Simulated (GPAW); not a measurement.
# Core-hole calculation of the Se K edge in ZnCdSe2 (P3m1), part 2 of 3

How do site, polarisation and core hole shape the Se K edge of ZnCdSe2 (P3m1)?

GPAW 26.7.0; X-ray absorption from dipole matrix elements to empty bands, plane-wave PAW LDA.

So far. Step 4 (Spectrum without a core hole, Se atom 3): Main maxima below 30 eV (height): 4.0 eV (1.42), 7.2 eV (1.63), 13.8 eV (0.89), 18.4 eV (1.01) and 25.6 eV (0.99). 

## Step 5: Reference energy of the supercell

Level of this step: plane-wave PAW DFT, LDA, self-consistent field (GPAW).

The photon energy needs a difference of total energies, so the cell and mesh of the coming hole run are first run without a hole.

scf.py

```python
import numpy as np
from ase import Atoms
from ase.parallel import parprint, paropen
from gpaw import GPAW, PW, FermiDirac, Mixer, MixerDif, setup_paths
from gpaw.test import gen
setup_paths.insert(0, '.')
gen('Se', name='nch1s', xcname='LDA', corehole=(1, 0, 0), write_xml=True)
from gpaw.mpi import world
world.barrier()

atoms = Atoms('Cd3Se6Zn3',
    cell=[[-6.33745277, 3.65893006, 0],
     [0, 7.31786013, 0],
     [2.11248426, -3.65893006, -6.925334]],
    scaled_positions=[[0.500954, 0.16762067, 0.502862],
     [0.83428733, 0.500954, 0.502862],
     [0.16762067, 0.83428733, 0.502862],
     [0.78593467, 0.78593467, 0.357804],
     [0.119268, 0.119268, 0.357804],
     [0.45260133, 0.45260133, 0.357804],
     [0.63048667, 0.29715333, 0.89146],
     [0.96382, 0.63048667, 0.89146],
     [0.29715333, 0.96382, 0.89146],
     [0.999958, 0.999958, 0.999874],
     [0.33329133, 0.33329133, 0.999874],
     [0.66662467, 0.66662467, 0.999874]],
    pbc=True)
atoms.calc = calc = GPAW(legacy_gpaw=True, mode=PW(430, force_complex_dtype=True), xc='LDA', setups={3: 'nch1s'},
    kpts={'size': (3, 3, 3), 'gamma': True}, occupations=FermiDirac(0.02),
    charge=0, mixer=Mixer(0.1, 5, 50), maxiter=150,
    convergence={'density': 0.0001, 'eigenstates': 1e-6}, txt='scf.txt')
energy = atoms.get_potential_energy() + calc.get_reference_energy()
ef = calc.get_fermi_level()
out = dict(energy=energy, fermi=ef, forces=atoms.get_forces().tolist())
parprint(f'all-electron energy {energy:.4f} eV, Fermi level {ef:.4f} eV')
ev = np.array([[calc.get_eigenvalues(k, s) for k in range(len(calc.get_ibz_k_points()))] for s in range(calc.get_number_of_spins())])
out['homo'], out['lumo'], out['counts'] = ev[ev < ef].max(), ev[ev > ef].min(), sorted(set((ev < ef).sum((0, 2)).tolist()))
out['filled'] = (ev[:, 0] < ef).sum(1).tolist()
import json
with paropen('out.json', 'w') as f:
    json.dump(out, f)
```

The run is started by

```bash
$ OMP_NUM_THREADS=1 mpirun -n 4 gpaw python scf.py
```

Numbers of over 12 decimals in the logs are rounded to 6 here.

Log:

```text
Input parameters:
  convergence: {density: 0.0001,
                eigenstates: 1e-06}
  kpts: {gamma: True,
         size: (3, 3, 3)}
  maxiter: 150
  mixer: {backend: pulay,
          beta: 0.1,
          method: separate,
          nmaxold: 5,
          weight: 50}
  mode: {ecut: 430.0,
         force_complex_dtype: True,
         name: pw}
  occupations: {fixmagmom: False,
                name: fermi-dirac,
[...]
4s(2) :    -0.642093     1.095786
*s    :     0.357907
4p(4) :    -0.244602     1.027373
*p    :     0.755398
*d    :     0.000000
--------------------------------

Diagonalizing with gridspacing h=0.050

state   all-electron     PAW
-------------------------------
4s:      -0.642093    -0.642657
4p:      -0.244602    -0.244988
*d:                    0.040490
*f:                    0.073581
-------------------------------
all-electron energy -998616.8116 eV, Fermi level 3.1753 eV
[key lines of the parts left out:]
Converged after 12 iterations.
Dipole moment: (-1.453338, 2.517257, -16.487284) |e|*Ang
Free energy:    -42.164717
Fermi level: 3.17528
```

It took 29 s on 4 MPI ranks of Intel Xeon Platinum 8488C (Sapphire Rapids), shared host; peak memory 0.32 GiB.

Reference energy: -998616.812 eV with the cores included.

## Step 6: Spectrum with FCH, Se atom 2

The holes are 7.3 Å apart. In GPAW the data set carries the hole's charge, so charge=0 means a charged cell and charge=-1 a neutral one. The excited electron is left out and a uniform background balances the charge. After the field has converged, empty bands are computed with the density fixed and the dipole matrix elements are summed.

xas.py

```python
import numpy as np
from ase import Atoms
from ase.parallel import parprint, paropen
from gpaw import GPAW, PW, FermiDirac, Mixer, MixerDif, setup_paths
from gpaw.test import gen
setup_paths.insert(0, '.')
gen('Se', name='fch1s', xcname='LDA', corehole=(1, 0, 1), write_xml=True)
from gpaw.mpi import world
world.barrier()

atoms = Atoms('Cd3Se6Zn3',
    cell=[[-6.33745277, 3.65893006, 0],
     [0, 7.31786013, 0],
     [2.11248426, -3.65893006, -6.925334]],
    scaled_positions=[[0.500954, 0.16762067, 0.502862],
     [0.83428733, 0.500954, 0.502862],
     [0.16762067, 0.83428733, 0.502862],
     [0.78593467, 0.78593467, 0.357804],
     [0.119268, 0.119268, 0.357804],
     [0.45260133, 0.45260133, 0.357804],
     [0.63048667, 0.29715333, 0.89146],
     [0.96382, 0.63048667, 0.89146],
     [0.29715333, 0.96382, 0.89146],
     [0.999958, 0.999958, 0.999874],
     [0.33329133, 0.33329133, 0.999874],
     [0.66662467, 0.66662467, 0.999874]],
    pbc=True)
atoms.calc = calc = GPAW(legacy_gpaw=True, mode=PW(430, force_complex_dtype=True), xc='LDA', setups={3: 'fch1s'},
    kpts={'size': (3, 3, 3), 'gamma': True}, occupations=FermiDirac(0.02),
    charge=0, mixer=Mixer(0.1, 5, 50), maxiter=150,
    convergence={'density': 0.0001, 'eigenstates': 1e-6}, txt='scf.txt')
energy = atoms.get_potential_energy() + calc.get_reference_energy()
ef = calc.get_fermi_level()
out = dict(energy=energy, fermi=ef, forces=atoms.get_forces().tolist())
parprint(f'all-electron energy {energy:.4f} eV, Fermi level {ef:.4f} eV')
ev = np.array([[calc.get_eigenvalues(k, s) for k in range(len(calc.get_ibz_k_points()))] for s in range(calc.get_number_of_spins())])
out['homo'], out['lumo'], out['counts'] = ev[ev < ef].max(), ev[ev > ef].min(), sorted(set((ev < ef).sum((0, 2)).tolist()))
out['filled'] = (ev[:, 0] < ef).sum(1).tolist()

from ase.units import Ha
from gpaw.xas import dipole_matrix_elements
nb = int(calc.get_number_of_electrons() / 2) + 193
top, nb = nb, nb + 8 + nb // 12
nscf = calc.fixed_density(kpts={'size': (3, 3, 3), 'gamma': True}, nbands=nb,
    convergence={'bands': top, 'eigenstates': 5e-3}, maxiter=60, txt='nscf.txt')
cell = atoms.cell.array
ops = [cell.T @ U.T @ np.linalg.inv(cell.T) for U in nscf.wfs.kd.symmetry.op_scc]
filled = [54]  # bands filled in the ground state, by spin
E = np.arange(-6, 34, 0.1)
fwhm = np.interp(E, [4, 25], [2.33, 3.5])
Y, X, zero, highest = 0, 0, 1e9, 1e9
for spin in range(nscf.get_number_of_spins()):
    wfs = nscf.wfs
    mine = wfs.bd.get_slice()  # this rank's bands
    A = dipole_matrix_elements(wfs.setups[3])
    eps = np.zeros((wfs.kd.nibzkpts, nb))
    d = np.zeros((3, A.shape[1], wfs.kd.nibzkpts, nb), complex)
    for kpt in wfs.kpt_u:
        if kpt.s == spin and 3 in kpt.P_ani:
            eps[kpt.k, mine] = kpt.eps_n * Ha
            d[:, :, kpt.k, mine] = (kpt.weight * wfs.nspins / 2) ** 0.5 * np.inner(A, kpt.P_ani[3])
    world.sum(eps)
    world.sum(d)
    T = np.einsum('amkn,bmkn->abkn', d, d.conj()).real
    T = sum(np.einsum('ai,ijkn,bj->abkn', R, T, R) for R in ops) / len(ops)
    empty = np.ones_like(eps, bool) & (np.arange(nb) >= filled[spin])
    zero, highest = min(zero, eps[empty].min()), min(highest, eps[:, top - 1].min())
    lines = [(eps, T, empty)] if spin == 0 else lines + [(eps, T, empty)]
for eps, T, empty in lines:
    f = np.einsum('aakn->akn', T).reshape(3, -1)
    x = eps.ravel() - zero
    w = np.interp(x, E, fwhm) / 2.35482
    g = np.exp(-0.5 * ((E[:, None] - x) / w) ** 2) / (w * (2 * np.pi) ** 0.5)
    Y = Y + (f * empty.ravel()) @ g.T
    X = X + (f * ~empty.ravel()) @ g.T
out.update(E=E.round(2).tolist(), xas=Y.tolist(), xes=X.tolist(), zero=zero, valid=highest - zero, nk=len(eps), nb=nb)
for i in range(0, len(E), 10):
    parprint(f'{E[i]:7.2f}', *(f'{v:10.3e}' for v in Y[:, i]))
import json
with paropen('out.json', 'w') as f:
    json.dump(out, f)
```

The run is started by

```bash
$ OMP_NUM_THREADS=1 mpirun -n 4 gpaw python xas.py
```

Log:

```text
Input parameters:
  convergence: {density: 0.0001,
                eigenstates: 1e-06}
  kpts: {gamma: True,
         size: (3, 3, 3)}
  maxiter: 150
  mixer: {backend: pulay,
          beta: 0.1,
          method: separate,
          nmaxold: 5,
          weight: 50}
  mode: {ecut: 430.0,
         force_complex_dtype: True,
         name: pw}
  occupations: {fixmagmom: False,
                name: fermi-dirac,
                width: 0.02}
  setups: {3: fch1s}

Initialize ...

[... PAW data sets ...]

Reference energy: -985893.464359  # eV

Spin-paired calculation

[... convergence settings ...]
Symmetries present (total): 1
  [... symmetry matrices ...]

27 k-points: 3 x 3 x 3 Monkhorst-Pack grid
14 k-points in the irreducible part of the Brillouin zone
       k-points in crystal coordinates                weights
   0:     0.00000000    0.00000000    0.00000000          1/27
   1:     0.00000000    0.00000000    0.33333333          2/27
   2:     0.00000000    0.33333333   -0.33333333          2/27
   3:     0.00000000    0.33333333    0.00000000          2/27
   4:     0.00000000    0.33333333    0.33333333          2/27
   5:     0.33333333   -0.33333333   -0.33333333          2/27
   6:     0.33333333   -0.33333333    0.00000000          2/27
   7:     0.33333333   -0.33333333    0.33333333          2/27
   8:     0.33333333    0.00000000   -0.33333333          2/27
   9:     0.33333333    0.00000000    0.00000000          2/27
          ...
  13:     0.33333333    0.33333333    0.33333333          2/27

Wave functions: Plane wave expansion
  Cutoff energy: 430.000 eV
  Number of coefficients (min, max): 6489, 6527
  Pulay-stress correction: 0.000000 eV/Ang^3 (de/decut=0.000000)
  Using FFTW library
  Wavefunction extrapolation:
    Improved wavefunction reuse through dual PAW basis

Occupation numbers: Fermi-Dirac:
  width: 0.0200  # eV

Eigensolver
   Davidson(niter=2)

Densities:
  Coarse grid: 35*35*40 grid
  Fine grid: 70*70*80 grid
  Total Charge: 1.000000

Density mixing:
  Method: separate
  Backend: pulay
  Linear mixing parameter: 0.1
  old densities: 5
  Width of damping distribution: 1.1
  Damping of long wavelength oscillations: 50

[... Hamiltonian set-up ...]
Number of atoms: 12
Number of atomic orbitals: 78
Number of bands in calculation: 69
Number of valence electrons: 108
Bands to converge: occupied

... initialized

Initializing position-dependent things.

Density initialized from atomic densities
Creating initial wave functions:
  69 bands from LCAO basis set

            Se

          Cd   Se   Cd

                 Se
          SeZCd     Se

              Zn
             Se
                 Zn

Atomic positions and initial magnetic moments

Positions:
   0 Cd    -2.112484    1.219643   -3.482487    ( 0.0000,  0.0000,  0.0000)
   1 Cd    -4.224968    4.878573   -3.482487    ( 0.0000,  0.0000,  0.0000)
   2 Cd    -0.000000    4.878573   -3.482487    ( 0.0000,  0.0000,  0.0000)
   3 Se    -4.224969    7.317860   -2.477912    ( 0.0000,  0.0000,  0.0000)
   4 Se     0.000000    0.000000   -2.477912    ( 0.0000,  0.0000,  0.0000)
   5 Se    -2.112484    3.658930   -2.477912    ( 0.0000,  0.0000,  0.0000)
   6 Se    -2.112484    1.219643   -6.173658    ( 0.0000,  0.0000,  0.0000)
   7 Se    -4.224969    4.878573   -6.173658    ( 0.0000,  0.0000,  0.0000)
   8 Se     0.000000    4.878573   -6.173658    ( 0.0000,  0.0000,  0.0000)
   9 Zn    -4.224969    7.317860   -6.924461    ( 0.0000,  0.0000,  0.0000)
  10 Zn     0.000000   -0.000000   -6.924461    ( 0.0000,  0.0000,  0.0000)
  11 Zn    -2.112484    3.658930   -6.924461    ( 0.0000,  0.0000,  0.0000)

Unit cell:
           periodic     x           y           z      points  spacing
  1. axis:    yes   -6.337453    3.658930    0.000000    35     0.1732
  2. axis:    yes    0.000000    7.317860    0.000000    35     0.1732
  3. axis:    yes    2.112484   -3.658930   -6.925334    40     0.1731

  Lengths:   7.317860   7.317860   8.112374
  Angles:  116.809835 116.809835  60.000000

Effective grid spacing dv^(1/3) = 0.1871

iter:   1   -59.884847
iter:   2   -58.704374   -1.10  -1.22
iter:   3   -56.623803   -1.03  -1.28
iter:   4   -56.609411   -2.21  -1.55
iter:   5   -56.626850c  -2.09  -1.57
iter:   6   -56.500112   -2.54  -2.00
iter:   7   -56.482767   -2.75  -2.31
iter:   8   -56.483033c  -3.81  -2.86
iter:   9   -56.482678c  -4.11  -2.94
iter:  10   -56.482377c  -5.37  -3.11
iter:  11   -56.482171c  -5.03  -3.25
iter:  12   -56.482165c  -5.79  -3.62
iter:  13   -56.482155c  -6.02c -3.71
iter:  14   -56.482157c  -6.59c -4.06c

Converged after 14 iterations.

Dipole moment: (-1.801006, 3.119433, -16.262717) |e|*Ang

Energy contributions relative to reference atoms: (reference = -985893.464359)

Kinetic:        +40.005394
Potential:      -51.659966
External:        +0.000000
XC:             -44.835531
Entropy (-ST):   -0.000000
Local:           +0.007947
SIC:             +0.000000
--------------------------
Free energy:    -56.482157
Extrapolated:   -56.482157

Showing only first 2 kpts
 Kpt  Band  Eigenvalues  Occupancy
  0    52      2.77985    1.99999
  0    53      2.77985    1.99999
  0    54      3.27567    0.00001
  0    55      4.87390    0.00000

  1    52      2.62337    2.00000
  1    53      2.64058    2.00000
  1    54      4.69649    0.00000
[...]
Fermi level: 3.03522

Gap: 0.496 eV
Transition (v -> c):
  (s=0, k=0, n=53, [0.00, 0.00, 0.00]) -> (s=0, k=0, n=54, [0.00, 0.00, 0.00])
No difference between direct/indirect transitions

Forces in eV/Ang:
  0 Cd    0.79934    0.48305   -0.48358
  1 Cd    0.01866   -0.93377   -0.48358
  2 Cd   -0.81800    0.45073   -0.48358
  3 Se    0.00000   -0.00000    0.12847
  4 Se    0.00000    0.00000   -0.04243
  5 Se   -0.00000    0.00000    0.02630
  6 Se   -0.08928    0.03654   -0.00757
  7 Se    0.07628    0.05905   -0.00758
  8 Se    0.01299   -0.09559   -0.00757
  9 Zn    0.00000    0.00000    0.06459
 10 Zn    0.00000    0.00000    0.10930
 11 Zn    0.00000    0.00000    1.16988
Scalar-relativistic atomic LDA calculation for Se (Selenium, Z=34)
Core hole in 1s state (1s occupation: 1.0)
600 radial gridpoints.
|------------------------------------------------|
|------------------------------------------------|
[... the atom generator's iteration count ...]

Energy contributions:
-------------------------
Kinetic:    +1992.176532
XC:           -74.936171
Potential:  -3877.301897
-------------------------
Total:      -1960.061536

state      eigenvalue         ekin         rmax
-----------------------------------------------
1s^1.0 :  -473.814066   594.491378        0.029
2s^2.0 :   -62.777713   119.273514        0.162
2p^6.0 :   -56.419235   117.661311        0.128
3s^2.0 :    -8.945456    28.579454        0.490
3p^6.0 :    -6.765340    26.386029        0.482
3d^10.0:    -2.900021    21.587394        0.429
4s^2.0 :    -1.105925     4.504829        1.414
4p^4.0 :    -0.649487     3.202895        1.619
-----------------------------------------------
(units: Bohr and Hartree)

Generating PAW setup
Kinetic energy of the core from tauc = 1992.701230
Cutoffs:
rc(s)=1.600
rc(p)=1.900
rc(d)=1.600
rc(vbar)=1.440
rc(comp)=1.600
rc(nct)=1.900

Kinetic energy of the core states: 1970.355293
Charge: 1.0
Core electrons: 27.0
Valence electrons: 6.0
Pseudo-core charge: 0.688517
Shape function alpha=3.906
Pseudo-electron charge 7.123653
state    eigenvalue         norm
--------------------------------
4s(2) :    -1.105925     1.147115
*s    :    -0.105925
4p(4) :    -0.649487     1.035227
*p    :     0.350513
*d    :     0.000000
--------------------------------

Diagonalizing with gridspacing h=0.050

state   all-electron     PAW
-------------------------------
4s:      -1.105925    -1.106630
4p:      -0.649487    -0.650084
*d:                   -0.134651
*f:                   -0.017877
-------------------------------
all-electron energy -985949.9465 eV, Fermi level 3.0352 eV
[...]
31.00  9.936e-08  9.936e-08  7.523e-08
  32.00  9.907e-08  9.907e-08  7.629e-08
  33.00  9.593e-08  9.594e-08  8.400e-08
```

It took 2.3 min on 4 MPI ranks; peak memory 0.56 GiB; 9.2 min of CPU time.

The Se K spectrum, Se atom 2, full core hole (charged cell) (energy from the lowest empty level; intensity scaled to a mean of 1 over the first 20 eV; polarised curves are means over the symmetry-equivalent atoms):

```tsv
E (eV)	isotropic	ε ⊥ c	ε ∥ c
-2.0	0.00	0.00	0.00
-1.5	0.00	0.00	0.00
-1.0	0.00	0.00	0.01
-0.5	0.02	0.02	0.02
0.0	0.05	0.05	0.06
0.5	0.15	0.14	0.16
1.0	0.31	0.30	0.34
1.5	0.57	0.55	0.61
2.0	0.87	0.84	0.92
2.5	1.13	1.10	1.19
3.0	1.29	1.26	1.35
3.5	1.37	1.34	1.42
4.0	1.41	1.38	1.47
4.5	1.46	1.42	1.52
5.0	1.51	1.47	1.59
5.5	1.56	1.52	1.66
6.0	1.61	1.55	1.72
6.5	1.60	1.55	1.72
7.0	1.54	1.50	1.61
7.5	1.41	1.41	1.40
8.0	1.25	1.30	1.15
8.5	1.09	1.16	0.94
9.0	0.95	1.02	0.82
9.5	0.85	0.87	0.79
10.0	0.76	0.73	0.80
10.5	0.69	0.63	0.81
11.0	0.65	0.57	0.81
11.5	0.65	0.56	0.82
12.0	0.68	0.60	0.85
12.5	0.75	0.68	0.90
13.0	0.83	0.77	0.95
13.5	0.91	0.87	0.98
14.0	0.96	0.95	0.99
14.5	1.00	1.00	1.00
15.0	1.02	1.03	1.00
15.5	1.03	1.03	1.02
16.0	1.02	1.02	1.03
16.5	1.01	0.99	1.05
17.0	0.99	0.97	1.04
17.5	0.96	0.94	1.01
18.0	0.93	0.91	0.97
18.5	0.89	0.87	0.91
19.0	0.85	0.84	0.86
19.5	0.83	0.83	0.83
20.0	0.83	0.83	0.82
20.5	0.85	0.85	0.84
21.0	0.88	0.89	0.88
21.5	0.93	0.93	0.93
22.0	0.98	0.97	0.98
22.5	1.02	1.02	1.02
23.0	1.05	1.06	1.04
23.5	1.07	1.09	1.04
24.0	1.08	1.11	1.01
24.5	1.07	1.12	0.98
25.0	1.05	1.10	0.94
25.5	1.02	1.07	0.91
26.0	0.99	1.03	0.90
26.5	0.97	0.99	0.91
27.0	0.95	0.96	0.94
27.5	0.96	0.95	0.96
28.0	0.97	0.96	0.99
28.5	0.99	0.99	0.99
29.0	1.01	1.03	0.99
29.5	1.03	1.07	0.96
30.0	1.05	1.11	0.93
30.5	1.05	1.13	0.89
31.0	1.06	1.15	0.87
31.5	1.06	1.15	0.87
32.0	1.06	1.15	0.88
```

Main maxima below 30 eV (height): 6.2 eV (1.61), 15.6 eV (1.03) and 24.0 eV (1.08). 

## Step 7: Spectrum with FCH, Se atom 3

The holes are 7.3 Å apart. The excited electron is left out and a uniform background balances the charge. After the field has converged, empty bands are computed with the density fixed and the dipole matrix elements are summed.

xas.py: that of step 6 with these lines changed.

```diff
@@ -27,3 +27,3 @@
     pbc=True)
-atoms.calc = calc = GPAW(legacy_gpaw=True, mode=PW(430, force_complex_dtype=True), xc='LDA', setups={3: 'fch1s'},
+atoms.calc = calc = GPAW(legacy_gpaw=True, mode=PW(430, force_complex_dtype=True), xc='LDA', setups={6: 'fch1s'},
     kpts={'size': (3, 3, 3), 'gamma': True}, occupations=FermiDirac(0.02),
@@ -54,3 +54,3 @@
     mine = wfs.bd.get_slice()  # this rank's bands
-    A = dipole_matrix_elements(wfs.setups[3])
+    A = dipole_matrix_elements(wfs.setups[6])
     eps = np.zeros((wfs.kd.nibzkpts, nb))
@@ -58,5 +58,5 @@
     for kpt in wfs.kpt_u:
-        if kpt.s == spin and 3 in kpt.P_ani:
+        if kpt.s == spin and 6 in kpt.P_ani:
             eps[kpt.k, mine] = kpt.eps_n * Ha
-            d[:, :, kpt.k, mine] = (kpt.weight * wfs.nspins / 2) ** 0.5 * np.inner(A, kpt.P_ani[3])
+            d[:, :, kpt.k, mine] = (kpt.weight * wfs.nspins / 2) ** 0.5 * np.inner(A, kpt.P_ani[6])
     world.sum(eps)
```

Log:

```text
Input parameters:
  convergence: {density: 0.0001,
                eigenstates: 1e-06}
  kpts: {gamma: True,
         size: (3, 3, 3)}
  maxiter: 150
  mixer: {backend: pulay,
          beta: 0.1,
          method: separate,
          nmaxold: 5,
          weight: 50}
  mode: {ecut: 430.0,
         force_complex_dtype: True,
         name: pw}
  occupations: {fixmagmom: False,
                name: fermi-dirac,
[...]
*p    :     0.350513
*d    :     0.000000
--------------------------------

Diagonalizing with gridspacing h=0.050

state   all-electron     PAW
-------------------------------
4s:      -1.105925    -1.106630
4p:      -0.649487    -0.650084
*d:                   -0.134651
*f:                   -0.017877
-------------------------------
all-electron energy -985949.7347 eV, Fermi level 3.1065 eV
[...]
32.00  9.202e-08  9.202e-08  8.350e-08
  33.00  8.843e-08  8.843e-08  8.442e-08
[key lines of the parts left out:]
Converged after 15 iterations.
Dipole moment: (-1.480425, 1.900197, -17.132171) |e|*Ang
Free energy:    -56.271207
Fermi level: 3.10652
```

The job ended after 2.3 min (4 MPI ranks; peak memory 0.57 GiB; 9.3 min of CPU time).

The Se K spectrum, Se atom 3, full core hole (charged cell) (energy from the lowest empty level; intensity scaled to a mean of 1 over the first 20 eV; polarised curves are means over the symmetry-equivalent atoms):

```tsv
E (eV)	isotropic	ε ⊥ c	ε ∥ c
-2.0	0.00	0.00	0.00
-1.5	0.00	0.00	0.00
-1.0	0.01	0.01	0.01
-0.5	0.02	0.02	0.02
0.0	0.07	0.07	0.07
0.5	0.18	0.19	0.17
1.0	0.39	0.40	0.36
1.5	0.68	0.69	0.66
2.0	1.00	1.00	1.01
2.5	1.27	1.25	1.30
3.0	1.42	1.40	1.45
3.5	1.45	1.46	1.43
4.0	1.43	1.48	1.32
4.5	1.42	1.51	1.23
5.0	1.43	1.54	1.21
5.5	1.46	1.56	1.26
6.0	1.49	1.55	1.36
6.5	1.49	1.51	1.46
7.0	1.45	1.43	1.48
7.5	1.34	1.32	1.38
8.0	1.20	1.20	1.20
8.5	1.06	1.08	1.02
9.0	0.94	0.97	0.89
9.5	0.85	0.86	0.83
10.0	0.77	0.76	0.80
10.5	0.71	0.67	0.78
11.0	0.68	0.63	0.77
11.5	0.68	0.64	0.77
12.0	0.72	0.69	0.78
12.5	0.77	0.75	0.80
13.0	0.82	0.82	0.81
13.5	0.85	0.88	0.79
14.0	0.87	0.93	0.76
14.5	0.89	0.97	0.74
15.0	0.91	1.00	0.75
15.5	0.94	1.02	0.79
16.0	0.98	1.03	0.86
16.5	1.00	1.04	0.93
17.0	1.02	1.04	0.99
17.5	1.02	1.02	1.01
18.0	0.99	0.99	1.00
18.5	0.96	0.95	0.96
19.0	0.91	0.91	0.91
19.5	0.88	0.89	0.86
20.0	0.86	0.88	0.82
20.5	0.85	0.88	0.81
21.0	0.86	0.88	0.83
21.5	0.88	0.89	0.87
22.0	0.90	0.90	0.92
22.5	0.93	0.91	0.97
23.0	0.95	0.93	1.00
23.5	0.97	0.94	1.02
24.0	0.97	0.95	1.03
24.5	0.97	0.95	1.02
25.0	0.96	0.93	1.00
25.5	0.94	0.91	0.99
26.0	0.92	0.88	0.99
26.5	0.91	0.86	1.01
27.0	0.91	0.85	1.04
27.5	0.93	0.85	1.08
28.0	0.95	0.87	1.13
28.5	0.99	0.90	1.17
29.0	1.01	0.93	1.18
29.5	1.03	0.96	1.18
30.0	1.04	0.98	1.14
30.5	1.03	1.01	1.09
31.0	1.03	1.03	1.03
31.5	1.02	1.04	0.98
32.0	1.01	1.04	0.95
```

Main maxima below 30 eV (height): 3.4 eV (1.45), 6.4 eV (1.50), 17.2 eV (1.02) and 24.0 eV (0.97). 

(Continued in part 3 of 3.)

[Banner, clock and machine lines of the logs are left out without a mark of their own.]

[Logs are printed without paths, hosts, clocks, repeated set-up lines and the standing remarks that a program may print on its own settings, such as how far it seeks lower states.]

[Hosts, paths, dates, database ids (printed as entryN), source tags and the programs' standing remarks are cut or masked in the printed files.]

[Lists of maxima count a maximum above −3 eV only where it reaches 4 % of the highest in the window and stands out from its surroundings by 2 % of it (1.5 % where it reaches 55 %); shoulders and weaker maxima are passed over, and of the rest the first, up to two pre-edge ones and the few strongest are named.]
